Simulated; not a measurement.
# From PBE to G0W0: BaNaLaWO6 (F-43m)

Aim: the quasiparticle gap of BaNaLaWO6 (F-43m), starting from PBE.

Program: an electronic-structure code. Level of theory: PBE, then G0W0 on it, plane waves, PAW. Results are calculated unless marked as measured.

## (1) Set-up

The structure is cubic, space group F-43m (No. 216). The conventional cell has a = 8.647 Å, b = 8.647 Å, c = 8.647 Å, α = 90.00°, β = 90.00°, γ = 90.00°. Na has 12 O at 3.06 Å nearest. Ba has 12 O at 3.06 Å nearest. La has 6 O at 2.37 Å nearest. Nearest to W lie 6 O at 1.96 Å. Nearest to O lie 1 W at 1.96 Å and 1 La at 2.37 Å and 2 Ba at 3.06 Å and 2 Na at 3.06 Å. Farther neighbours and most contacts between anions are not listed.

The start is the Materials Project's (PBE, PBE+U or r2SCAN) relaxed structure. Spin-orbit coupling is left out unless a step names it.

## (2) Relaxation

Gaps follow bond lengths, so the structure is brought to rest first.

This step: DFT, PBE, plane waves, PAW; PAW set soft_1.

File input.yaml:

```yaml
crystal:
  lattice:
    - [0.0, 4.32373871, 4.32373871]
    - [4.32373871, 0.0, 4.32373871]
    - [4.32373871, 4.32373871, 0.0]
  atoms:
    - { symbol: Na, position: [0.75, 0.75, 0.75] }
    - { symbol: Ba, position: [0.25, 0.25, 0.25] }
    - { symbol: La, position: [0.0, 0.0, 0.0] }
    - { symbol: W, position: [0.5, 0.5, 0.5] }
    - { symbol: O, position: [0.72623595, 0.27376405, 0.27376405] }
    - { symbol: O, position: [0.27376405, 0.72623595, 0.72623595] }
    - { symbol: O, position: [0.72623595, 0.72623595, 0.27376405] }
    - { symbol: O, position: [0.27376405, 0.27376405, 0.72623595] }
    - { symbol: O, position: [0.27376405, 0.72623595, 0.27376405] }
    - { symbol: O, position: [0.72623595, 0.27376405, 0.72623595] }
kpoints:
  mp_grid: { grid: [4, 4, 4] }
hamiltonian:
  xc: pbe
  pseudopotentials: { kind: paw, paw: { folder: soft_1 } }
scf:
  occupations: { method: fermi_dirac, width: 0.02 }
relax:
  f_tol: 0.02
  max_steps: 60
```

Command:

```console
> dft run input.yaml --threads 2 --pin off --max-ram 92160MiB --backend cuda --events-out ev --progress --plain --runs-dir out --devices 1 --max-vram 13GiB
```

Numbers of over 12 decimals in the logs are rounded to 6 here.

Output:

```text
GPUs: using 1 of 1 available (devices: 1).
Engine: dft, x86_64-unknown-linux-gnu
Pseudopotentials: kind: paw
Pseudopotential: Na, paw, valence charge 9, recommended cutoff 420 eV (normal), soft_1/Na.paw
Pseudopotential: Ba, paw, valence charge 10, recommended cutoff 420 eV (normal), soft_1/Ba.paw
Pseudopotential: La, paw, valence charge 11, recommended cutoff 420 eV (normal), soft_1/La.paw
Pseudopotential: W, paw, valence charge 14, recommended cutoff 420 eV (normal), soft_1/W.paw
Pseudopotential: O, paw, valence charge 6, recommended cutoff 420 eV (normal), soft_1/O.paw
Functional definition: PBE
  parameter kappa = 0.804
  parameter beta = 0.066725
  exchange = pbe_x(kappa = kappa, mu = beta*pi^2/3)
  correlation = pbe_c(beta = beta)
device memory: the entry about to start is reckoned to put 2.5 GiB on a device that reports 46.8 GiB free (of which the cap on the GPU budget leaves the run 13.0 GiB)
GPU FFT provider: cuFFT
GPU libraries: cuBLAS 13.8.2, cuFFT 12.4.0, cuSOLVER 12.3.4
Crystal: 10 atoms, lattice volume = 161.662 Å³
Basis set: ecut = 420 eV, 3143 PW (Γ), exchange–correlation on 90×90×90 points (8 copies of the dense FFT grid, shifted against one another)
Bands: 50, of which v1, the nominal top of the filled ones, is band 40 counted from 1 (39 counted from 0)
Symmetry: 24 space group operations
Space group: F-43m (ITA 216), of the structure as read, at distance tolerance 5.4e-5 Å
k-points: 8 of 64 (time reversal used)
Non-local potential: Na, projectors of the file, l = 0: 3, l = 1: 2, l = 2: 1
Non-local potential: Ba, projectors of the file, l = 0: 3, l = 1: 2, l = 2: 2, l = 3: 2
Non-local potential: La, projectors of the file, l = 0: 3, l = 1: 2, l = 2: 2, l = 3: 3
Non-local potential: W, projectors of the file, l = 0: 3, l = 1: 2, l = 2: 2, l = 3: 1
Non-local potential: O, projectors of the file, l = 0: 2, l = 1: 2, l = 2: 1
PAW form: soft (Blöchl's): semilocal exchange-correlation on the pseudo side does not see the compensation charge
PAW one-centre angular grid: Na, 110 points (default); XC on 64 Gauss nodes
PAW one-centre angular grid: Ba, 194 points (default); XC on 64 Gauss nodes
PAW one-centre angular grid: La, 590 points (default); XC on 64 Gauss nodes
PAW one-centre angular grid: W, 590 points (default); XC on 64 Gauss nodes
PAW one-centre angular grid: O, 110 points (default); XC on 64 Gauss nodes
Initial density: superposition of atomic densities (chi_scale 0.1, normalization cell, long waves kept (reshape's long-wave potential 0.02 eV rms))
Initial wavefunctions: pseudopotential atomic-orbital guess
GPU buffer pool allocated for 91125 grid points (all kernels)
GPU transforms: local potential and band sums: pruned to the plane-wave sphere, on 45×45×45
Functional: x = pbe(κ = 0.804, μ = 0.219515), c = pbe(β = 0.066725)
SCF iter   1: F=—  HF=-27497.587126 eV  |F-HF|=—  |Δ(HF+E_count)|=         —  Δρ=1.00e-1  dr2=5.08e1  ethr=3.10e-3  ⟨swp⟩=9.8  Hψ=1650  notcnv=0
preconditioner: auto → Resta (q_TF=auto, 2.426 Å⁻¹)  ε∞=6.5  [insulator: Δε(μ)=1.174 eV  Ē_g=9.665 eV  σ=0.020 eV  W_gap=1.00  n_scr=50 (ndim 8)  ℏωp=22.6 eV  f_vac=0.000  D(μ)=0.00/eV (n_scr^D=0)  ε∞_Penn≈6.5]
SCF iter   2: F=—  HF=-27490.098991 eV  |F-HF|=—  |Δ(HF+E_count)|=    7.49e0  Δρ=5.32e-2  dr2=1.08e1  ethr=3.10e-3  ⟨swp⟩=4.2  Hψ=1326  notcnv=0  defer=22
SCF iter   3: F=—  HF=-27488.627079 eV  |F-HF|=—  |Δ(HF+E_count)|=    1.47e0  Δρ=2.45e-2  dr2=1.49e0  ethr=3.10e-3  ⟨swp⟩=6.4  Hψ=1444  notcnv=0  defer=20
SCF iter   4: F=—  HF=-27488.223554 eV  |F-HF|=—  |Δ(HF+E_count)|=   4.04e-1  Δρ=6.87e-3  dr2=1.42e-1  ethr=1.87e-3  ⟨swp⟩=6.8  Hψ=1223  notcnv=0  defer=27
SCF iter   5: F=—  HF=-27488.202202 eV  |F-HF|=—  |Δ(HF+E_count)|=   2.14e-2  Δρ=2.97e-3  dr2=2.18e-2  ethr=1.78e-4  ⟨swp⟩=6.0  Hψ=736  notcnv=0  defer=33
SCF iter   6: F=—  HF=-27488.197631 eV  |F-HF|=—  |Δ(HF+E_count)|=   4.57e-3  Δρ=1.35e-3  dr2=3.37e-3  ethr=2.72e-5  ⟨swp⟩=7.2  Hψ=915  notcnv=0  defer=28
SCF iter   7: F=—  HF=-27488.196879 eV  |F-HF|=—  |Δ(HF+E_count)|=   7.52e-4  Δρ=3.41e-4  dr2=4.26e-4  ethr=4.21e-6  ⟨swp⟩=2.4  Hψ=775  notcnv=0  defer=31
SCF iter   8: F=—  HF=-27488.196751 eV  |F-HF|=—  |Δ(HF+E_count)|=   1.28e-4  Δρ=1.20e-4  dr2=4.34e-5  ethr=5.32e-7  ⟨swp⟩=2.5  Hψ=733  notcnv=0  defer=30
SCF iter   9: F=—  HF=-27488.196741 eV  |F-HF|=—  |Δ(HF+E_count)|=   1.01e-5  Δρ=7.54e-5  dr2=1.61e-5  ethr=1.25e-8  ⟨swp⟩=5.0  Hψ=1429  notcnv=0
SCF iter  10: F=-27488.196738 eV  HF=-27488.196738 eV  |F-HF|=1.50e-7  |Δ(HF+E_count)|=   3.24e-6  Δρ=1.19e-5  dr2=4.25e-7  ethr=1.25e-8  ⟨swp⟩=4.0  Hψ=1333  notcnv=0
SCF 1 converged in 10 iterations: F = -27488.196738 eV  dr2 = 4.25e-7
  greatest PAW one-centre occupation: 1.000 electrons in one spin orbital (limit 2), on the W atom at site 3 (counted from 0), in its partial waves of l = 0
relax step   1: F+E_penalty+E_count = -27488.19673802 eV  Δ(F+E_penalty+E_count) = +0.000e0 eV  max|allowed force component| = 5.912e-1 eV/Å  Δτ_max = 0.0000 Å  (10 SCF iters, dr2 threshold 1.00e-5 eV, accepted)
[...]
relax step   2: F+E_penalty+E_count = -27488.22061715 eV  Δ(F+E_penalty+E_count) = -2.388e-2 eV  max|allowed force component| = 2.046e-1 eV/Å  Δτ_max = 0.0202 Å  (5 SCF iters, dr2 threshold 2.18e-5 eV, accepted)
[...]
relax step   3: F+E_penalty+E_count = -27488.22372824 eV  Δ(F+E_penalty+E_count) = -3.111e-3 eV  max|allowed force component| = 1.576e-3 eV/Å  Δτ_max = 0.0050 Å  (4 SCF iters, dr2 threshold 2.62e-6 eV, accepted)
[...]
relax step   4: F+E_penalty+E_count = -27488.22372867 eV  Δ(F+E_penalty+E_count) = -4.279e-7 eV  max|allowed force component| = 1.701e-3 eV/Å  Δτ_max = 0.0000 Å  (4 SCF iters, accepted)
device memory: the entry about to start is reckoned to put 3.1 GiB on a device that reports 49.8 GiB free (of which the cap on the GPU budget leaves the run 13.0 GiB)
NSCF: frozen V_eff on 8 k-points
the band table was solved once a step of the walk had ended and its energy, with any forces and stress, was formed, with the checks that follow a solve (2071 applications of the Hamiltonian). They found nothing against the state; the energy, forces and stress were not computed again (output.eigenvalues in the input reference)
SCF converged after 4 iterations
Free energy (F): -27488.223729 eV
Harris-Foulkes:  -27488.223729 eV  (|F-HF|=6.55e-11)
Internal energy: -27488.223729 eV  (E = F + TS)
E sigma→0 (E₀):  -27488.223729 eV
Fermi energy:    8.631565 eV
--- Per-component energies (eV) ---
  E_band       = -555.231259
  E_kinetic    = 1882.715322
  E_local      = -5600.533909  (includes V_loc(G=0)·N_el)
  E_nonlocal   = 746.273994
  E_hartree    = 2074.646383
  E_xc         = -1075.558299
  E_vxc        = -1099.997124  (∫ρ·V_xc dr)
  E_paw        = -20457.081869  (= ΣΔE_a)
  E_vpaw       = -632.986686  (= ΣTr[D̂ρ^β])
  E_aug_tail   = 0.004663  (compensation charges beyond the density's cutoff)
  E_ewald      = -5058.690013
  E_smearing   = -0.000000  (= −TS)
  E_closure    = 0.000000  (closes the sum)
  Σ components = -27488.223729   (vs F -27488.223729, Δ=0.00e0)
--- Forces (eV/Å), atoms counted from 1 ---
  atom   1  Na    -0.00000000     0.00000000     0.00000000
  atom   2  Ba     0.00000000    -0.00000000     0.00000000
  atom   3  La     0.00000000    -0.00000000     0.00000000
  atom   4  W     -0.00000000     0.00000000     0.00000000
  atom   5  O     -0.00170092     0.00000000    -0.00000000
  atom   6  O      0.00170092    -0.00000000    -0.00000000
  atom   7  O     -0.00000000     0.00000000     0.00170092
  atom   8  O     -0.00000000    -0.00000000    -0.00170092
  atom   9  O     -0.00000000    -0.00170092     0.00000000
  atom  10  O     -0.00000000     0.00170092     0.00000000
  max |Σ_I F_I| component: 2.17e-18 eV/Å
--- Band table (eV; the first three rows and the last of 8) ---
  k-point 0: bands = [... 36 lower, 6.7963, 7.3612, 7.3612, 7.3612, 10.0464, 10.0464, 10.0464, 11.3638, ... 6 higher]
  k-point 1: bands = [... 36 lower, 6.4750, 7.1976, 7.1976, 7.2402, 10.3492, 10.4383, 10.4383, 12.0216, ... 6 higher]
  k-point 2: bands = [... 36 lower, 6.5758, 7.0172, 7.0172, 7.0789, 10.7038, 10.8159, 10.8159, 12.4881, ... 6 higher]
  k-point 7: bands = [... 36 lower, 6.7051, 6.7615, 6.9927, 7.1356, 10.5800, 10.7317, 11.3392, 12.5703, ... 6 higher]
--- Relaxed structure (4 steps of the walk, 4 accepted, 0 SCFs on fresh bases) ---
  F+E_penalty+E_count = -27488.22372867 eV   max|allowed force component| = 1.701e-3 eV/Å
  atoms:
    - { symbol: Na, position: [0.750000, 0.750000, 0.750000] }
    - { symbol: Ba, position: [0.250000, 0.250000, 0.250000] }
    - { symbol: La, position: [0, 0, 0] }
    - { symbol: W, position: [0.500000, 0.500000, 0.500000] }
    - { symbol: O, position: [0.724485, 0.275515, 0.275515] }
    - { symbol: O, position: [0.275515, 0.724485, 0.724485] }
    - { symbol: O, position: [0.724485, 0.724485, 0.275515] }
    - { symbol: O, position: [0.275515, 0.275515, 0.724485] }
    - { symbol: O, position: [0.275515, 0.724485, 0.275515] }
    - { symbol: O, position: [0.724485, 0.275515, 0.724485] }
```

Run time: 12 s. Hardware: 1 × NVIDIA H100 80GB HBM3 (shared by 6 runs) with 2 threads of AMD EPYC 7R13 (Zen 3), shared host; peak memory 1 GiB; 13 s of CPU time.

Step by step:

| step | energy less that of the first step (eV) | largest force component (eV/Å) |
| --- | --- | --- |
| 1 | 0.0000 | 0.5912 |
| 2 | -0.0239 | 0.2046 |
| 3 | -0.0270 | 0.0016 |
| 4 | -0.0270 | 0.0017 |

The run keeps the 24 symmetry operations that it works with, so distortions that break them were not tested.

The atoms that moved most (Å):

| atom | dx | dy | dz | length |
| --- | --- | --- | --- | --- |
| O7 | 0.000 | 0.000 | -0.015 | 0.015 |
| O6 | -0.015 | 0.000 | 0.000 | 0.015 |
| O10 | 0.000 | -0.015 | 0.000 | 0.015 |
| O8 | 0.000 | 0.000 | 0.015 | 0.015 |
| O9 | 0.000 | 0.015 | 0.000 | 0.015 |
| O5 | 0.015 | 0.000 | 0.000 | 0.015 |

## (3) Bands along the symmetry lines

Levels along a band path, at the cheap level, show where the edges lie and whether the meshes to come will hold them.

File input.yaml:

```yaml
crystal:
  lattice:
    - [0.0, 4.32373871, 4.32373871]
    - [4.32373871, 0.0, 4.32373871]
    - [4.32373871, 4.32373871, 0.0]
  atoms:
    - { symbol: Na, position: [0.75, 0.75, 0.75] }
    - { symbol: Ba, position: [0.25, 0.25, 0.25] }
    - { symbol: La, position: [0.0, 0.0, 0.0] }
    - { symbol: W, position: [0.5, 0.5, 0.5] }
    - { symbol: O, position: [0.7244845028, 0.2755154972, 0.2755154972] }
    - { symbol: O, position: [0.2755154972, 0.7244845028, 0.7244845028] }
    - { symbol: O, position: [0.7244845028, 0.7244845028, 0.2755154972] }
    - { symbol: O, position: [0.2755154972, 0.2755154972, 0.7244845028] }
    - { symbol: O, position: [0.2755154972, 0.7244845028, 0.2755154972] }
    - { symbol: O, position: [0.7244845028, 0.2755154972, 0.7244845028] }
kpoints:
  mp_grid: { grid: [6, 6, 6] }
  band_path:
    path:
      - [[0.0, 0.0, 0.0], [-0.5, -0.5, 0.0], [-0.375, -0.375, 0.25]]
      - [[-0.375, 0.0, 0.375], [0.0, 0.0, 0.0], [0.0, 0.0, 0.5], [-0.5, -0.25, 0.25], [-0.5, -0.5, 0.0]]
    npoints: 10
hamiltonian:
  xc: pbe
  pseudopotentials: { kind: paw, paw: { folder: soft_1 } }
scf:
  occupations: { method: fermi_dirac, width: 0.02 }
  n_extra_bands: 7
output:
  eigenvalues: true
  forces: true
  stress: true
  write_density: true
  write_potential: true
  elf: true
  volumetric_format: npy
```

Output:

```text
[...]
GPUs: using 1 of 1 available (devices: 1).
[...]
GPU FFT provider: cuFFT
GPU libraries: cuBLAS 13.8.2, cuFFT 12.4.0, cuSOLVER 12.3.4
Crystal: 10 atoms, lattice volume = 161.662 Å³
Basis set: ecut = 420 eV, 3143 PW (Γ), exchange–correlation on 90×90×90 points (8 copies of the dense FFT grid, shifted against one another)
Bands: 47, of which v1, the nominal top of the filled ones, is band 40 counted from 1 (39 counted from 0)
Symmetry: 24 space group operations
[...]
k-points: 16 of 216 (time reversal used)
[...]
GPU buffer pool allocated for 91125 grid points (all kernels)
[...]
SCF iter   1: F=—  HF=-27497.358726 eV  |F-HF|=—  |Δ(HF+E_count)|=         —  Δρ=1.00e-1  dr2=5.02e1  ethr=3.10e-3  ⟨swp⟩=8.3  Hψ=2895  notcnv=0
[...]
SCF iter  11: F=-27488.223689 eV  HF=-27488.223689 eV  |F-HF|=1.27e-8  |Δ(HF+E_count)|=   8.15e-8  Δρ=4.54e-6  dr2=6.43e-8  ethr=1.25e-10  ⟨swp⟩=24.3  Hψ=8099  notcnv=0
SCF 1 converged in 11 iterations: F = -27488.223689 eV  dr2 = 6.43e-8
[...]
NSCF: frozen V_eff on 62 k-points
SCF converged after 11 iterations
Free energy (F): -27488.223689 eV
[...]
Internal energy: -27488.223689 eV  (E = F + TS)
E sigma→0 (E₀):  -27488.223689 eV
Fermi energy:    8.634064 eV
[...]
--- Forces (eV/Å), atoms counted from 1 ---
  atom   1  Na    -0.00000000     0.00000000     0.00000000
  atom   2  Ba     0.00000000    -0.00000000    -0.00000000
  atom   3  La     0.00000000    -0.00000000    -0.00000000
  atom   4  W     -0.00000000     0.00000000     0.00000000
  atom   5  O     -0.00193780    -0.00000000    -0.00000000
  atom   6  O      0.00193780     0.00000000    -0.00000000
  atom   7  O     -0.00000000     0.00000000     0.00193780
  atom   8  O      0.00000000     0.00000000    -0.00193780
  atom   9  O     -0.00000000    -0.00193780     0.00000000
  atom  10  O     -0.00000000     0.00193780     0.00000000
  max |Σ_I F_I| component: 7.88e-18 eV/Å
--- Stress (GPa, compression-positive) ---
       -1.436754       0.000000      -0.000000
       -0.000000      -1.436754       0.000000
       -0.000000       0.000000      -1.436754
  P = ⅓ Tr σ = -1.4368 GPa (-14.368 kbar)
--- Band table (eV; the first three rows and the last of 16) ---
  k-point 0: bands = [... 36 lower, 6.7962, 7.3611, 7.3611, 7.3611, 10.0465, 10.0465, 10.0465, 11.3639, ... 3 higher]
  k-point 1: bands = [... 36 lower, 6.6121, 7.2814, 7.2814, 7.3036, 10.1923, 10.2467, 10.2467, 11.6890, ... 3 higher]
  k-point 2: bands = [... 36 lower, 6.4999, 7.1097, 7.1097, 7.1675, 10.5192, 10.6266, 10.6266, 12.3354, ... 3 higher]
  k-point 15: bands = [... 36 lower, 6.6310, 6.7949, 6.8855, 7.2281, 10.2820, 11.0086, 11.3401, 12.5514, ... 3 higher]
```

The job ended after 14 s (1 × NVIDIA H100 80GB HBM3 (shared by 6 runs) with 2 threads; peak memory 1.1 GiB; 14 s of CPU time).

Numbers from this step:

```yaml
pressure: -1.437 GPa
filled_bands: 40
gap: 2.524 eV
valence_top_at: Γ
conduction_bottom_at: X
least_direct_gap: 2.545 eV
```

The gap is indirect, with the least direct gap 0.02 eV higher.

Electronic bands along the path, in eV, zero at the top of the highest nominally filled band:

| point | band 37 | band 38 | band 39 | band 40 | band 41 | band 42 | band 43 | band 44 |
| --- | --- | --- | --- | --- | --- | --- | --- | --- |
| Γ | -0.56 | 0.00 | 0.00 | 0.00 | 2.69 | 2.69 | 2.69 | 4.00 |
| halfway | -0.63 | -0.29 | -0.29 | -0.01 | 2.59 | 3.41 | 3.41 | 4.80 |
| X | -0.59 | -0.51 | -0.51 | -0.02 | 2.52 | 3.98 | 3.98 | 5.14 |
| halfway | -0.62 | -0.62 | -0.56 | -0.05 | 2.65 | 3.92 | 3.94 | 5.16 |
| U | -0.88 | -0.70 | -0.50 | -0.14 | 2.94 | 3.76 | 3.82 | 5.18 |
| jump to K | -0.88 | -0.70 | -0.50 | -0.14 | 2.94 | 3.76 | 3.82 | 5.18 |
| halfway | -0.65 | -0.29 | -0.19 | -0.16 | 3.04 | 3.16 | 3.33 | 4.89 |
| Γ | -0.56 | 0.00 | 0.00 | 0.00 | 2.69 | 2.69 | 2.69 | 4.00 |
| halfway | -0.89 | -0.16 | -0.16 | -0.12 | 2.99 | 3.08 | 3.08 | 4.66 |
| L | -0.79 | -0.34 | -0.34 | -0.28 | 3.34 | 3.45 | 3.45 | 5.13 |
| halfway | -0.88 | -0.57 | -0.39 | -0.27 | 3.29 | 3.41 | 3.70 | 5.18 |
| W | -0.66 | -0.60 | -0.37 | -0.23 | 3.22 | 3.37 | 3.98 | 5.21 |
| halfway | -0.81 | -0.55 | -0.52 | -0.08 | 2.76 | 3.78 | 3.98 | 5.17 |
| X | -0.59 | -0.51 | -0.51 | -0.02 | 2.52 | 3.98 | 3.98 | 5.14 |

ELF in the ac plane of the conventional cell at fractional y = 0.000, with atoms of La and W and O within 0.2 Å of it. It is the smooth field of the valence electrons, not physical close to the nuclei.

Ten even steps from '_' (0.01) to '@' (0.80), each cell a mean:
```
--##@@==**@@##%%%%==##**++%%==**@@##@@%%--##@@==
%%@@%%::==@@@@@@##::==####++::++%%@@@@##::++@@@@
##**--..::**##**--..::====--::::++####==..::++##
--::..____::::....--##%%%%%%++....::::..__..::--
@@%%**::________..**@@%%##@@%%--________..==##%%
%%@@%%==________::##@@##**@@@@++________::##@@@@
++@@@@==________::**@@@@@@@@%%--________::##@@##
%%@@##::__________::==****++--..________..++%%@@
##**--..::====::__..::====--..__..--++--..::++**
++--..--##@@%%**..--%%@@@@%%**..--%%@@%%++::::==
####--**@@@@@@%%::**@@##**@@%%--++@@@@@@%%--++%%
--##++##%%++%%@@--##%%--..**@@==**@@**##%%==##++
++%%==**@@##@@%%--##@@==--##@@==**@@##%%%%==##**
##++::++%%@@@@##::++@@@@%%@@%%::==@@@@@@##::==##
==--::::++####==..::++####**--..::**##**--..::==
%%%%++....::::..__..::----::..____::::....--##%%
##@@%%--________..==##%%@@%%**::________..**@@%%
**@@@@++________::##@@@@%%@@%%==________::##@@##
@@@@%%--________::##@@##++@@@@==________::**@@@@
**++--..________..++%%@@%%@@##::__________::==**
==--..__..--++--..::++**##**--..::====::__..::==
@@%%**..--%%@@%%++::::==++--..--##@@%%**..--%%@@
**@@%%--++@@@@@@%%--++%%####--**@@@@@@%%::**@@##
..**@@==**@@**##%%==##++--##++##%%++%%@@--##%%--
```
Columns run along a (8.6 Å), rows up along c (8.6 Å), edges of the conventional cell, whose origin can differ from the input's. Atoms in or near the plane, at fractional coordinates: La at (0.00, 0.00), La at (0.50, 0.50), W at (0.50, 0.00), W at (0.00, 0.50), O at (0.28, 0.00), O at (0.78, 0.50), O at (0.72, 0.00), O at (0.22, 0.50), O at (0.00, 0.28), O at (0.50, 0.78), O at (0.50, 0.22), O at (0.00, 0.72).

Electrostatic potential energy in the ac plane of the conventional cell at fractional y = 0.000, with atoms of La and W and O within 0.2 Å of it. With pseudopotentials it is smooth inside the atoms' cores, unlike the true potential.

Values in eV, 13 rows by 16 columns, each cell a mean:
```
-22 -20   4  -2 -22  -8 -10 -35 -36 -19  -2 -21 -10   7 -12 -25
 -6   3   9  12  12  12   8  -5  -9   5  11  12  12  11   5  -4
 -7   9  12  12  12  13   9 -24 -30   1  13  12  12  12  11  -2
-32   0  13  12  12  12  11 -10 -16   7  12  12  12  13   9 -26
-10   7  12  13  12  11   8   3   1   6  10  12  13  12   9  -5
-32 -13   3 -10  -2   8  -7 -25 -25 -15   6   4 -11   0  -5 -29
-38 -26 -11 -34 -22   5 -17 -20 -11 -25   2 -11 -34 -19 -16 -38
-23  -6   7   0   6   9  -2 -20 -22  -9   7   9   0   6   0 -20
-16   6  12  13  12  11  10   6   4   9  11  12  13  13  10 -10
-31   1  13  12  12  12  10 -19 -26   4  12  12  12  12   9 -25
  1  10  12  12  12  13  10 -18 -25   4  13  12  12  12  11   4
-15  -2   8  11   8  10   4 -11 -14   0  10   9  11  10   2 -12
-16 -23   3  -8 -31 -15 -13 -37 -38 -24  -7 -30 -18   6 -15 -22
```
Columns run along a (8.6 Å; values clipped at the 3rd and 97th percentile), rows up along c (8.6 Å), edges of the conventional cell, whose origin can differ from the input's. Atoms in or near the plane, at fractional coordinates: La at (0.00, 0.00), La at (0.50, 0.50), W at (0.50, 0.00), W at (0.00, 0.50), O at (0.28, 0.00), O at (0.78, 0.50), O at (0.72, 0.00), O at (0.22, 0.50), O at (0.00, 0.28), O at (0.50, 0.78), O at (0.50, 0.22), O at (0.00, 0.72).

[end of part 1 of 2]

[Paths, hosts, dates, memory and timing lines, banners, echoed tables and standing remarks are left out of the program output.]

[Logs are printed without paths, hosts, clocks, repeated set-up lines and the standing remarks that a program may print on its own settings, such as how far it seeks lower states.]

[Runs of the session that timed out or met a known fault of the program may be left out.]

[Cells called generated may have been cut or substituted from an entry of the Crystallography Open Database or the Materials Project.]

[Hosts, paths, dates, database ids (printed as entryN), source tags and the programs' standing remarks are cut or masked in the printed files.]
